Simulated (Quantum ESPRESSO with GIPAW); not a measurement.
# Octahedral tilting in KMgF3 seen by 25Mg: the anisotropy

Starting from the cubic perovskite, neighbouring octahedra are turned by θ about [001] in opposite senses, in all three directions (tilt system a⁰a⁰c⁻). The cell and the cations are held, so the in-plane bonds lengthen as 1/cos θ. GIPAW with PBEsol and plane-wave PAW files from pslibrary 1.0.0 recipes (Mg spnl, K spn, F n), cutoffs 65 and 390 Ry, a 5×5×5 mesh in every shielding run (Quantum ESPRESSO with GIPAW, a patched development version), without spin-orbit coupling. The atoms are held where the series puts them. The cells were built for this series from an entry of the Crystallography Open Database, taken as a prototype, and need not be stable phases. σ∥ is along the axis of the site, [001].

One member of the series, KMgF3 (I4/mcm) at 6 °, as used in the shielding run:

```
Mg K F
1.0
     0.00000    3.99000    3.99000
     3.99000    0.00000    3.99000
     3.99000    3.99000    0.00000
Mg K F
2 2 6
Direct
  0.00000 0.00000 0.00000
  0.50000 0.50000 0.50000
  0.25000 0.25000 0.25000
  0.75000 0.75000 0.75000
  0.77628 0.22372 0.27628
  0.27628 0.72372 0.22372
  0.25000 0.25000 0.75000
  0.22372 0.77628 0.72372
  0.72372 0.27628 0.77628
  0.75000 0.75000 0.25000
```

```
angle θ (°)  θ² (deg²)  mean bond at Mg (Å)  σ∥ − σ⊥ of Mg (ppm)
          0       0.00               1.9950                 0.00
        1.5       2.25               1.9955                 0.07
          3       9.00               1.9968                 0.30
        4.5      20.25               1.9991                 0.68
          6      36.00               2.0023                 1.21
        7.5      56.25               2.0065                    ?
          9      81.00               2.0116                 2.76
       10.5     110.25               2.0177                 3.78
         12     144.00               2.0247                 4.97
```

**Task.** Fit σ∥ − σ⊥ of Mg against x, the square of the angle in deg²; judge whether a straight line is enough, and predict the withheld row (x = 56.25 deg²).

1. The 8 known rows give Σx = 402.75, Σy = 13.77, Σx² = 41244.1875 and Σxy = 1416.1725.

2. Slope b = (nΣxy − ΣxΣy)/(nΣx² − (Σx)²) = 0.034478 and intercept a = (Σy − bΣx)/n = -0.0144922 ppm.

3. Residuals y − a − bx, in the order of the table: +0.01, +0.01, +0.00, -0.00, -0.02, -0.02, -0.01, +0.02 ppm; r.m.s. 0.013 ppm, R² = 1.000. They reach two units of the last digit at most, so the line is enough for these tables.

4. At x = 56.25 deg², inside the fitted range, the line gives 1.92 ppm.

5. The run gives 1.90 ppm. The line misses by +0.02 ppm; that is within twice the r.m.s. of the fit.

On the line the σ∥ − σ⊥ of Mg rises by 0.34 ppm for 10 deg² of θ². Turning by −θ gives the same structure shifted by one cell, so a mean over an element is even in θ: hence the fit against θ². At x = 0 the site is cubic and the anisotropy vanishes, which a free intercept need not respect. The tensors are without the macroscopic shape term.

Wall times in the study that this comes from, which may hold more runs than are used here (PBEsol, KMgF3, 10 atoms, cutoff 65 Ry), on shared hosts:

| program | run | k-mesh | hardware | runs | wall time |
| --- | --- | --- | --- | --- | --- |
| Quantum ESPRESSO's pw.x | SCF | 4×4×4 | 4 MPI ranks of Arm Neoverse V1 | 8 | 25 to 43 s each |
| Quantum ESPRESSO's pw.x | SCF | 5×5×5 | 4 MPI ranks of Arm Neoverse V1 | 8 | 35 to 55 s each |
| Quantum ESPRESSO's gipaw.x | NMR shieldings | 5×5×5 | 4 MPI ranks of Arm Neoverse V1 | 8 | 8.9 to 18 min each |
| Quantum ESPRESSO's pw.x | SCF | 4×4×4 | 4 MPI ranks of AMD EPYC (Zen 3) | 1 | 84 s |
| Quantum ESPRESSO's pw.x | SCF | 5×5×5 | 4 MPI ranks of AMD EPYC (Zen 3) | 1 | 1.8 min |
| Quantum ESPRESSO's gipaw.x | NMR shieldings | 5×5×5 | 4 MPI ranks of AMD EPYC (Zen 3) | 1 | 32 min |

Each time is that of one step. Some steps read the files of earlier runs, which need not all be listed here.

[Logs are printed without paths, hosts, clocks, repeated set-up lines and the standing remarks that a program may print on its own settings, such as how far it seeks lower states.]

[Hosts, paths, dates, database ids (printed as entryN), source tags and the programs' standing remarks are cut or masked in the printed files.]

[This study's Quantum ESPRESSO runs used a patched development version (8.0dev).]
